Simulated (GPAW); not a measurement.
# Li K-edge XANES of Li2Se (Fm-3m)

Aim: the near-edge shape at the Li K edge of Li2Se (Fm-3m), and what the core hole does to it.

Main program and level: GPAW 26.7.0; X-ray absorption from dipole matrix elements to empty bands, plane-wave PAW LDA.

Report form: the programs' logs are mostly left out.

### 1. Set-up

It takes space group Fm-3m (No. 225, cubic). Conventional cell: a = 6.005 Å, b = 6.005 Å, c = 6.005 Å, α = 90.00°, β = 90.00°, γ = 90.00°. Se has 8 Li at 2.60 Å nearest. Nearest to Li lie 4 Se at 2.60 Å. Farther neighbours and most contacts between anions are not listed.

As a file:

```cif
data_structure
_symmetry_space_group_name_H-M 'P 1'
_symmetry_Int_Tables_number 1
_cell_length_a 4.2462
_cell_length_b 4.2462
_cell_length_c 4.2462
_cell_angle_alpha 60.000
_cell_angle_beta 60.000
_cell_angle_gamma 60.000
_cell_volume 54.14
loop_
_atom_site_label
_atom_site_type_symbol
_atom_site_fract_x
_atom_site_fract_y
_atom_site_fract_z
_atom_site_occupancy
Se1 Se 0.00000 0.00000 0.00000 1
Li2 Li 0.75000 0.75000 0.75000 1
Li3 Li 0.25000 0.25000 0.25000 1
```

### 2. Ground state of the crystal

A plain self-consistent run shows whether there is a gap, which decides the set-up of the core-hole run.

scf.py reads:

```python
import numpy as np
from ase import Atoms
from ase.parallel import parprint, paropen
from gpaw import GPAW, PW, FermiDirac, Mixer, MixerDif, setup_paths
from gpaw.test import gen
setup_paths.insert(0, '.')
gen('Li', name='nch1s', xcname='LDA', corehole=(1, 0, 0), write_xml=True)
from gpaw.mpi import world
world.barrier()

atoms = Atoms('SeLi2',
    cell=[[0, 3.0025, 3.0025],
     [3.0025, 0, 3.0025],
     [3.0025, 3.0025, 0]],
    scaled_positions=[[0, 0, 0],
     [0.75, 0.75, 0.75],
     [0.25, 0.25, 0.25]],
    pbc=True)
atoms.calc = calc = GPAW(legacy_gpaw=True, mode=PW(500), xc='LDA', setups={1: 'nch1s'},
    kpts={'size': (7, 7, 7), 'gamma': True}, occupations=FermiDirac(0.05),
    charge=0, mixer=Mixer(0.1, 5, 50), maxiter=150,
    convergence={'density': 0.0001}, txt='scf.txt')
energy = atoms.get_potential_energy() + calc.get_reference_energy()
ef = calc.get_fermi_level()
out = dict(energy=energy, fermi=ef, forces=atoms.get_forces().tolist())
parprint(f'all-electron energy {energy:.4f} eV, Fermi level {ef:.4f} eV')
ev = np.array([[calc.get_eigenvalues(k, s) for k in range(len(calc.get_ibz_k_points()))] for s in range(calc.get_number_of_spins())])
out['homo'], out['lumo'], out['counts'] = ev[ev < ef].max(), ev[ev > ef].min(), sorted(set((ev < ef).sum((0, 2)).tolist()))
out['filled'] = (ev[:, 0] < ef).sum(1).tolist()
import json
with paropen('out.json', 'w') as f:
    json.dump(out, f)
```

Launch:

```sh
> OMP_NUM_THREADS=1 mpirun -n 4 gpaw python scf.py
```

Run time: 3.3 s. Hardware: 4 MPI ranks of Arm Neoverse V2, shared host; peak memory 0.18 GiB.

The mesh shows a gap of 2.94 eV, so the hole is first treated in a charged cell, without the excited electron.

### 3. Spectrum without a core hole, Li atom 2

Without a hole the spectrum is the empty density of states of the right symmetry on the absorber, weighted by matrix elements. It needs only the small cell and serves as the baseline. The data set with a hole of occupation 0 only carries the core orbital.

The absorber has 4 Se at 2.60 Å (tetrahedral, site symmetry -43m).

xas.py reads:

```python
import numpy as np
from ase import Atoms
from ase.parallel import parprint, paropen
from gpaw import GPAW, PW, FermiDirac, Mixer, MixerDif, setup_paths
from gpaw.test import gen
setup_paths.insert(0, '.')
gen('Li', name='nch1s', xcname='LDA', corehole=(1, 0, 0), write_xml=True)
from gpaw.mpi import world
world.barrier()

atoms = Atoms('SeLi2',
    cell=[[0, 3.0025, 3.0025],
     [3.0025, 0, 3.0025],
     [3.0025, 3.0025, 0]],
    scaled_positions=[[0, 0, 0],
     [0.75, 0.75, 0.75],
     [0.25, 0.25, 0.25]],
    pbc=True)
atoms.calc = calc = GPAW(legacy_gpaw=True, mode=PW(500), xc='LDA', setups={1: 'nch1s'},
    kpts={'size': (7, 7, 7), 'gamma': True}, occupations=FermiDirac(0.02),
    charge=0, mixer=Mixer(0.1, 5, 50), maxiter=150,
    convergence={'density': 0.0001}, txt='scf.txt')
energy = atoms.get_potential_energy() + calc.get_reference_energy()
ef = calc.get_fermi_level()
out = dict(energy=energy, fermi=ef, forces=atoms.get_forces().tolist())
parprint(f'all-electron energy {energy:.4f} eV, Fermi level {ef:.4f} eV')
ev = np.array([[calc.get_eigenvalues(k, s) for k in range(len(calc.get_ibz_k_points()))] for s in range(calc.get_number_of_spins())])
out['homo'], out['lumo'], out['counts'] = ev[ev < ef].max(), ev[ev > ef].min(), sorted(set((ev < ef).sum((0, 2)).tolist()))
out['filled'] = (ev[:, 0] < ef).sum(1).tolist()

from ase.units import Ha
from gpaw.xas import dipole_matrix_elements
nb = int(calc.get_number_of_electrons() / 2) + 36
top = nb
nscf = calc.fixed_density(kpts={'size': (4, 4, 4), 'gamma': True},
    convergence={'eigenstates': 1.0}, txt='nscf.txt')
nscf.diagonalize_full_hamiltonian(nbands=nb)
cell = atoms.cell.array
ops = [cell.T @ U.T @ np.linalg.inv(cell.T) for U in nscf.wfs.kd.symmetry.op_scc]
filled = [4]  # bands filled in the ground state, by spin
E = np.arange(-25, 34, 0.1)
fwhm = np.interp(E, [4, 25], [0.9, 3.5])
Y, X, zero, highest = 0, 0, 1e9, 1e9
for spin in range(nscf.get_number_of_spins()):
    wfs = nscf.wfs
    A = dipole_matrix_elements(wfs.setups[1])
    eps = np.zeros((wfs.kd.nibzkpts, nb))
    d = np.zeros((3, A.shape[1], wfs.kd.nibzkpts, nb), complex)
    for kpt in wfs.kpt_u:
        if kpt.s == spin and 1 in kpt.P_ani:
            eps[kpt.k] = kpt.eps_n * Ha
            d[:, :, kpt.k] = (kpt.weight * wfs.nspins / 2) ** 0.5 * np.inner(A, kpt.P_ani[1])
    world.sum(eps)
    world.sum(d)
    T = np.einsum('amkn,bmkn->abkn', d, d.conj()).real
    T = sum(np.einsum('ai,ijkn,bj->abkn', R, T, R) for R in ops) / len(ops)
    empty = np.ones_like(eps, bool) & (np.arange(nb) >= filled[spin])
    zero, highest = min(zero, eps[empty].min()), min(highest, eps[:, top - 1].min())
    lines = [(eps, T, empty)] if spin == 0 else lines + [(eps, T, empty)]
for eps, T, empty in lines:
    f = np.einsum('aakn->akn', T).reshape(3, -1)
    x = eps.ravel() - zero
    w = np.interp(x, E, fwhm) / 2.35482
    g = np.exp(-0.5 * ((E[:, None] - x) / w) ** 2) / (w * (2 * np.pi) ** 0.5)
    Y = Y + (f * empty.ravel()) @ g.T
    X = X + (f * ~empty.ravel()) @ g.T
out.update(E=E.round(2).tolist(), xas=Y.tolist(), xes=X.tolist(), zero=zero, valid=highest - zero, nk=len(eps), nb=nb)
for i in range(0, len(E), 10):
    parprint(f'{E[i]:7.2f}', *(f'{v:10.3e}' for v in Y[:, i]))
import json
with paropen('out.json', 'w') as f:
    json.dump(out, f)
```

Launch:

```sh
> OMP_NUM_THREADS=1 mpirun -n 4 gpaw python xas.py
```

It took 14 s on 4 MPI ranks; peak memory 0.41 GiB; 57 s of CPU time.

The Li K spectrum, Li atom 2, no core hole (energy from the lowest empty level; intensity scaled to a mean of 1 over the first 20 eV):

```csv
E (eV),intensity
-2.00,0.00
-1.25,0.00
-0.50,0.02
0.25,0.05
1.00,0.27
1.75,0.43
2.50,0.68
3.25,1.30
4.00,1.24
4.75,2.10
5.50,0.50
6.25,0.30
7.00,0.44
7.75,1.05
8.50,1.68
9.25,1.82
10.00,1.77
10.75,1.59
11.50,1.75
12.25,1.88
13.00,1.46
13.75,1.08
14.50,0.92
15.25,0.70
16.00,0.52
16.75,0.52
17.50,0.57
18.25,0.61
19.00,0.67
19.75,0.80
20.50,0.95
21.25,1.00
22.00,0.95
22.75,0.85
23.50,0.75
24.25,0.67
25.00,0.63
25.75,0.61
26.50,0.60
27.25,0.56
28.00,0.51
28.75,0.48
29.50,0.48
30.25,0.49
31.00,0.50
31.75,0.50
```

Main maxima below 24 eV (height): 1.5 eV (0.51), 3.1 eV (1.34), 4.6 eV (2.24), 9.4 eV (1.82), 12.1 eV (1.91) and 21.2 eV (1.00). A K edge sees empty p states on the absorber.

The same matrix elements for filled bands give the Li K emission of Li atom 2 (ground-state approximation; energy from the lowest empty level, largest value 1):

```csv
E (eV),emission
-24.00,0.00
-23.25,0.00
-22.50,0.00
-21.75,0.00
-21.00,0.00
-20.25,0.00
-19.50,0.00
-18.75,0.00
-18.00,0.00
-17.25,0.00
-16.50,0.00
-15.75,0.00
-15.00,0.00
-14.25,0.10
-13.50,0.10
-12.75,0.00
-12.00,0.00
-11.25,0.00
-10.50,0.00
-9.75,0.00
-9.00,0.00
-8.25,0.00
-7.50,0.00
-6.75,0.00
-6.00,0.08
-5.25,0.45
-4.50,0.79
-3.75,0.93
-3.00,0.35
-2.25,0.02
-1.50,0.00
-0.75,0.00
0.00,0.00
0.75,0.00
1.50,0.00
2.25,0.00
3.00,0.00
```

Emission maxima: -13.8 eV (0.15) and -4.0 eV (1.00).

### 4. Reference energy of the supercell

The photon energy needs a difference of total energies, so the cell and mesh of the coming hole run are first run without a hole.

Changes to scf.py since step 2:

```diff
@@ -10,12 +10,27 @@
 
-atoms = Atoms('SeLi2',
-    cell=[[0, 3.0025, 3.0025],
-     [3.0025, 0, 3.0025],
-     [3.0025, 3.0025, 0]],
+atoms = Atoms('Se6Li12',
+    cell=[[3.0025, 6.005, 3.0025],
+     [6.005, -3.0025, -3.0025],
+     [3.0025, 3.0025, -6.005]],
     scaled_positions=[[0, 0, 0],
-     [0.75, 0.75, 0.75],
-     [0.25, 0.25, 0.25]],
+     [0.5, 0.16666667, 0.16666667],
+     [0, 0.33333333, 0.33333333],
+     [0.5, 0.5, 0.5],
+     [0, 0.66666667, 0.66666667],
+     [0.5, 0.83333333, 0.83333333],
+     [0.125, 0.375, 0.625],
+     [0.625, 0.54166667, 0.79166667],
+     [0.125, 0.70833333, 0.95833333],
+     [0.625, 0.875, 0.125],
+     [0.125, 0.04166667, 0.29166667],
+     [0.625, 0.20833333, 0.45833333],
+     [0.375, 0.125, 0.875],
+     [0.875, 0.29166667, 0.04166667],
+     [0.375, 0.45833333, 0.20833333],
+     [0.875, 0.625, 0.375],
+     [0.375, 0.79166667, 0.54166667],
+     [0.875, 0.95833333, 0.70833333]],
     pbc=True)
-atoms.calc = calc = GPAW(legacy_gpaw=True, mode=PW(500), xc='LDA', setups={1: 'nch1s'},
-    kpts={'size': (7, 7, 7), 'gamma': True}, occupations=FermiDirac(0.05),
+atoms.calc = calc = GPAW(legacy_gpaw=True, mode=PW(500), xc='LDA', setups={6: 'nch1s'},
+    kpts={'size': (2, 2, 2), 'gamma': True}, occupations=FermiDirac(0.02),
     charge=0, mixer=Mixer(0.1, 5, 50), maxiter=150,
```

Launch:

```sh
> OMP_NUM_THREADS=1 mpirun -n 4 gpaw python scf.py
```

Run time: 14 s. Hardware: 4 MPI ranks; peak memory 0.28 GiB.

Reference energy: -398570.770 eV with the cores included.

### 5. Spectrum with FCH, Li atom 2

The holes are 7.4 Å apart. In GPAW the data set carries the hole's charge, so charge=0 means a charged cell and charge=-1 a neutral one. The excited electron is left out and a uniform background balances the charge. After the field has converged, empty bands are computed with the density fixed and the dipole matrix elements are summed.

Changes to xas.py since step 3:

```diff
@@ -6,3 +6,3 @@
 setup_paths.insert(0, '.')
-gen('Li', name='nch1s', xcname='LDA', corehole=(1, 0, 0), write_xml=True)
+gen('Li', name='fch1s', xcname='LDA', corehole=(1, 0, 1), write_xml=True)
 from gpaw.mpi import world
@@ -10,12 +10,27 @@
 
-atoms = Atoms('SeLi2',
-    cell=[[0, 3.0025, 3.0025],
-     [3.0025, 0, 3.0025],
-     [3.0025, 3.0025, 0]],
+atoms = Atoms('Se6Li12',
+    cell=[[3.0025, 6.005, 3.0025],
+     [6.005, -3.0025, -3.0025],
+     [3.0025, 3.0025, -6.005]],
     scaled_positions=[[0, 0, 0],
-     [0.75, 0.75, 0.75],
-     [0.25, 0.25, 0.25]],
+     [0.5, 0.16666667, 0.16666667],
+     [0, 0.33333333, 0.33333333],
+     [0.5, 0.5, 0.5],
+     [0, 0.66666667, 0.66666667],
+     [0.5, 0.83333333, 0.83333333],
+     [0.125, 0.375, 0.625],
+     [0.625, 0.54166667, 0.79166667],
+     [0.125, 0.70833333, 0.95833333],
+     [0.625, 0.875, 0.125],
+     [0.125, 0.04166667, 0.29166667],
+     [0.625, 0.20833333, 0.45833333],
+     [0.375, 0.125, 0.875],
+     [0.875, 0.29166667, 0.04166667],
+     [0.375, 0.45833333, 0.20833333],
+     [0.875, 0.625, 0.375],
+     [0.375, 0.79166667, 0.54166667],
+     [0.875, 0.95833333, 0.70833333]],
     pbc=True)
-atoms.calc = calc = GPAW(legacy_gpaw=True, mode=PW(500), xc='LDA', setups={1: 'nch1s'},
-    kpts={'size': (7, 7, 7), 'gamma': True}, occupations=FermiDirac(0.02),
+atoms.calc = calc = GPAW(legacy_gpaw=True, mode=PW(500), xc='LDA', setups={6: 'fch1s'},
+    kpts={'size': (2, 2, 2), 'gamma': True}, occupations=FermiDirac(0.02),
     charge=0, mixer=Mixer(0.1, 5, 50), maxiter=150,
@@ -32,11 +47,10 @@
 from gpaw.xas import dipole_matrix_elements
-nb = int(calc.get_number_of_electrons() / 2) + 36
-top = nb
-nscf = calc.fixed_density(kpts={'size': (4, 4, 4), 'gamma': True},
-    convergence={'eigenstates': 1.0}, txt='nscf.txt')
-nscf.diagonalize_full_hamiltonian(nbands=nb)
+nb = int(calc.get_number_of_electrons() / 2) + 196
+top, nb = nb, nb + 8 + nb // 12
+nscf = calc.fixed_density(kpts={'size': (2, 3, 3), 'gamma': True}, nbands=nb,
+    convergence={'bands': top, 'eigenstates': 1e-5}, maxiter=60, txt='nscf.txt')
 cell = atoms.cell.array
 ops = [cell.T @ U.T @ np.linalg.inv(cell.T) for U in nscf.wfs.kd.symmetry.op_scc]
-filled = [4]  # bands filled in the ground state, by spin
-E = np.arange(-25, 34, 0.1)
+filled = [24]  # bands filled in the ground state, by spin
+E = np.arange(-6, 34, 0.1)
 fwhm = np.interp(E, [4, 25], [0.9, 3.5])
@@ -45,3 +59,3 @@
     wfs = nscf.wfs
-    A = dipole_matrix_elements(wfs.setups[1])
+    A = dipole_matrix_elements(wfs.setups[6])
     eps = np.zeros((wfs.kd.nibzkpts, nb))
@@ -49,5 +63,5 @@
     for kpt in wfs.kpt_u:
-        if kpt.s == spin and 1 in kpt.P_ani:
+        if kpt.s == spin and 6 in kpt.P_ani:
             eps[kpt.k] = kpt.eps_n * Ha
-            d[:, :, kpt.k] = (kpt.weight * wfs.nspins / 2) ** 0.5 * np.inner(A, kpt.P_ani[1])
+            d[:, :, kpt.k] = (kpt.weight * wfs.nspins / 2) ** 0.5 * np.inner(A, kpt.P_ani[6])
     world.sum(eps)
```

Launch:

```sh
> OMP_NUM_THREADS=1 mpirun -n 4 gpaw python xas.py
```

It took 2 min on 4 MPI ranks; peak memory 0.5 GiB; 7.9 min of CPU time.

The Li K spectrum, Li atom 2, full core hole (charged cell) (energy from the lowest empty level; intensity scaled to a mean of 1 over the first 20 eV):

```csv
E (eV),intensity
-2.0,0.00
-1.5,0.00
-1.0,0.00
-0.5,0.09
0.0,0.46
0.5,1.26
1.0,3.00
1.5,3.16
2.0,2.15
2.5,2.20
3.0,1.62
3.5,0.88
4.0,0.76
4.5,0.86
5.0,1.00
5.5,0.99
6.0,1.00
6.5,1.09
7.0,1.15
7.5,1.24
8.0,1.33
8.5,1.45
9.0,1.53
9.5,1.43
10.0,1.16
10.5,0.89
11.0,0.72
11.5,0.59
12.0,0.47
12.5,0.37
13.0,0.33
13.5,0.33
14.0,0.35
14.5,0.37
15.0,0.39
15.5,0.42
16.0,0.46
16.5,0.52
17.0,0.58
17.5,0.62
18.0,0.65
18.5,0.66
19.0,0.66
19.5,0.66
20.0,0.66
20.5,0.67
21.0,0.67
21.5,0.67
22.0,0.65
22.5,0.62
23.0,0.57
23.5,0.52
24.0,0.47
24.5,0.44
25.0,0.41
25.5,0.40
26.0,0.40
26.5,0.40
27.0,0.40
27.5,0.41
28.0,0.41
28.5,0.41
29.0,0.42
29.5,0.42
30.0,0.43
30.5,0.43
31.0,0.43
31.5,0.42
32.0,0.41
```

Main maxima below 24 eV (height): 1.3 eV (3.45), 2.5 eV (2.20), 9.0 eV (1.53) and 21.1 eV (0.67). 

The hole costs E(hole) − E(ground) = 54.47 eV, and the lowest empty level of the hole cell on the spectrum's mesh lies at 4.37 eV, which puts the zero at 58.84 eV. One term is added: -3.34 eV, since the hole is spin-paired here and a spin-polarised one costs that much less in the free atom (computed apart). The photon energy is then 55.50 eV. The tabulated edge of the element is 54.7 eV. The functional and the charged cell's background leave an error in such absolute values: in the free atom LDA prices this hole 1.0 eV below PBE (computed apart), and PBE is itself good to a few eV.

### 6. Excitation energy, Li atom 2

With the excited electron kept in the cell the system stays neutral, and the energy difference is an excitation energy by itself. In a small cell that electron takes up a good share of the lowest empty band, or all of one, which shifts the value from the true onset.

Changed against the first core-hole run: core hole to XCH, with the smearing that suits a partly filled band.

Changes to scf.py since step 4:

```diff
@@ -6,3 +6,3 @@
 setup_paths.insert(0, '.')
-gen('Li', name='nch1s', xcname='LDA', corehole=(1, 0, 0), write_xml=True)
+gen('Li', name='fch1s', xcname='LDA', corehole=(1, 0, 1), write_xml=True)
 from gpaw.mpi import world
@@ -33,5 +33,5 @@
     pbc=True)
-atoms.calc = calc = GPAW(legacy_gpaw=True, mode=PW(500), xc='LDA', setups={6: 'nch1s'},
-    kpts={'size': (2, 2, 2), 'gamma': True}, occupations=FermiDirac(0.02),
-    charge=0, mixer=Mixer(0.1, 5, 50), maxiter=150,
+atoms.calc = calc = GPAW(legacy_gpaw=True, mode=PW(500), xc='LDA', setups={6: 'fch1s'},
+    kpts={'size': (2, 2, 2), 'gamma': True}, occupations=FermiDirac(0.04),
+    charge=-1, mixer=Mixer(0.1, 5, 50), maxiter=150,
     convergence={'density': 0.0001}, txt='scf.txt')
```

Launch:

```sh
> OMP_NUM_THREADS=1 mpirun -n 4 gpaw python scf.py
```

Elapsed: 13 s, on 4 MPI ranks; peak memory 0.28 GiB; 50 s of CPU time.

The total-energy difference is 58.66 eV. With the free-atom term of -3.34 eV for this edge, the photon energy is 55.32 eV.

### 7. With and without the hole

Both curves are counted from their own zero, so only the shift of weight within the empty states shows.

```csv
E (eV),no hole,FCH
-2.0,0.00,0.00
-1.0,0.00,0.00
0.0,0.05,0.46
1.0,0.27,3.00
2.0,0.37,2.15
3.0,1.29,1.62
4.0,1.24,0.76
5.0,1.57,1.00
6.0,0.29,1.00
7.0,0.44,1.15
8.0,1.30,1.33
9.0,1.81,1.53
10.0,1.77,1.16
11.0,1.60,0.72
12.0,1.90,0.47
13.0,1.46,0.33
14.0,1.02,0.35
15.0,0.78,0.39
16.0,0.52,0.46
17.0,0.54,0.58
18.0,0.60,0.65
19.0,0.67,0.66
20.0,0.86,0.66
21.0,1.00,0.67
22.0,0.95,0.65
23.0,0.81,0.57
24.0,0.69,0.47
25.0,0.63,0.41
26.0,0.61,0.40
27.0,0.57,0.40
28.0,0.51,0.41
29.0,0.48,0.42
30.0,0.48,0.43
31.0,0.50,0.43
```

With each curve scaled to its own mean, the area from −2 to 6 eV with the hole is 9.5 against 5.0, and the centre of weight from −1 to 20 eV moves by -2.8 eV: the hole pulls the absorber's empty states down.

### 8. Runs not followed above

These runs aren't followed: redraws of a spectrum that repeat one shown, runs with a planted fault or a state judged unsound, or a program's part that gave no sound spectrum.

| program | step | status | elapsed |
| --- | --- | --- | --- |
| GPAW | spectrum with FCH | converged | 2 min |

### 9. Summary of results

| Item | Value |
| --- | --- |
| absorber and edge | Li K, atom 2 of the ground-state input (counted from 1) |
| surroundings | 4 Se at 2.60 Å (tetrahedral, site symmetry -43m) |
| highest intensity below 16 eV | 1.3 eV above the zero, height 3.45 |
| photon energy of the zero, with the added terms | 55.5 eV (raw 58.8 eV; LDA puts this hole about 1 eV below PBE, itself good to a few eV) |

What this shows: The Li K edge of atom 2, with 4 Se at 2.60 Å (tetrahedral, site symmetry -43m), has its highest intensity of the first 16 eV at 1.3 eV above the zero, near 57 eV in photon energy (LDA puts this hole about 1 eV below PBE, itself good to a few eV), 3.4 times the mean level of the first 20 eV (Gaussian full width 0.9 eV up to 4 eV, rising linearly to 3.5 eV at 25 eV). With each curve scaled to its own mean, the area from −2 to 6 eV with the hole is 9.5 against 5.0, and the centre of weight from −1 to 20 eV moves by -2.8 eV: the hole pulls the absorber's empty states down. The neutral-cell energy lies -0.2 eV from the charged-cell zero, a gap made of the charged-cell error and of where the added electron settles. The mesh is coarse (0.45 Å⁻¹ between points), so small maxima may be mesh ripples. The structure is a published determination, not relaxed.

[Logs are printed without paths, hosts, clocks, repeated set-up lines and the standing remarks that a program may print on its own settings, such as how far it seeks lower states.]

[Hosts, paths, dates, database ids (printed as entryN), source tags and the programs' standing remarks are cut or masked in the printed files.]

[Lists of maxima count a maximum above −3 eV only where it reaches 4 % of the highest in the window and stands out from its surroundings by 2 % of it (1.5 % where it reaches 55 %); shoulders and weaker maxima are passed over, and of the rest the first, up to two pre-edge ones and the few strongest are named.]
